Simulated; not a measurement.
A series of runs on Al2O3 (Corundum).

Symmetry: R-3c, No. 167, trigonal system. The conventional cell has a = 4.760 Å, b = 4.760 Å, c = 12.996 Å, α = 90.00°, β = 90.00°, γ = 120.00°. Nearest to Al lie 6 O at 1.85 to 1.97 Å. Nearest to O lie 4 Al at 1.85 to 1.97 Å. Farther neighbours and most contacts between anions are not listed.

```xyz
10
Lattice="2.3803 1.3742 4.3319 -2.3803 1.3742 4.3319 0.0000 -2.7485 4.3319" Properties=species:S:1:pos:R:3 pbc="T T T"
Al    0.0000    0.0000    4.5765
Al    0.0000    0.0000    1.9213
Al    0.0000    0.0000    8.4191
Al    0.0000    0.0000   11.0743
O    -0.9203    1.3742    7.5808
O    -0.7300   -1.4841    7.5808
O     1.6503    0.1099    7.5808
O     0.9203   -1.3742    5.4148
O     0.7300    1.4841    5.4148
O    -1.6503   -0.1099    5.4148
```

The cell and positions come from the Crystallography Open Database and are kept as given unless a step says otherwise.

G0W0 on PBE, 4×4×4 mesh, hard PAW files, bands and screening cutoff raised together. Program: an electronic-structure code.

| run | 1000 / bands | G0W0 gap (eV) |
| --- | --- | --- |
| 1470 bands, 380 eV | 0.6803 | 9.079 |
| 545 bands, 190 eV | 1.835 | 8.936 |
| 262 bands, 110 eV | 3.817 | 8.709 |

Q: Fit the values against 1000 / bands by a straight line and predict the withheld run, 896 bands, 270 eV (1000 / bands = 1.116). How good is the prediction?

Least squares: the means are x = 2.111 and y = 8.908 eV; Σ(x − x̄)(y − ȳ) = -0.5929 and Σ(x − x̄)² = 5.033, so the slope is -0.1178.

G0W0: 9.157 −0.1178 x eV, with an r.m.s. residual of 0.003 eV. It predicts 9.025 eV; the run gave 9.028 eV, a miss of +0.003 eV, 1 % of the range of the series. The prediction is good.

The intercept estimates the gap at the basis limit on this mesh; the two highest rungs alone give 9.158 eV.

Limits: not at the basis limit.

Measured cost of this study's runs, whether or not they are used above (G0W0, PBE, Al2O3, 10 atoms, k-mesh 4×4×4, cutoff 930 eV, contour deformation), all on 1 × NVIDIA H100 80GB HBM3 (shared by up to 3 runs) with 4 threads of AMD EPYC 7R13 (Zen 3), shared host:

| empty bands | screening cutoff | wall time |
| --- | --- | --- |
| 222 | 110 eV | 18 s |
| 505 | 190 eV | 39 s |
| 856 | 270 eV | 69 s |
| 1430 | 380 eV | 1.9 min |

[Paths, hosts, dates, memory and timing lines, banners, echoed tables and standing remarks are left out of the program output.]

[Logs are printed without paths, hosts, clocks, repeated set-up lines and the standing remarks that a program may print on its own settings, such as how far it seeks lower states.]

[Runs of the session that timed out or met a known fault of the program may be left out.]

[Cells called generated may have been cut or substituted from an entry of the Crystallography Open Database or the Materials Project.]

[Hosts, paths, dates, database ids (printed as entryN), source tags and the programs' standing remarks are cut or masked in the printed files.]
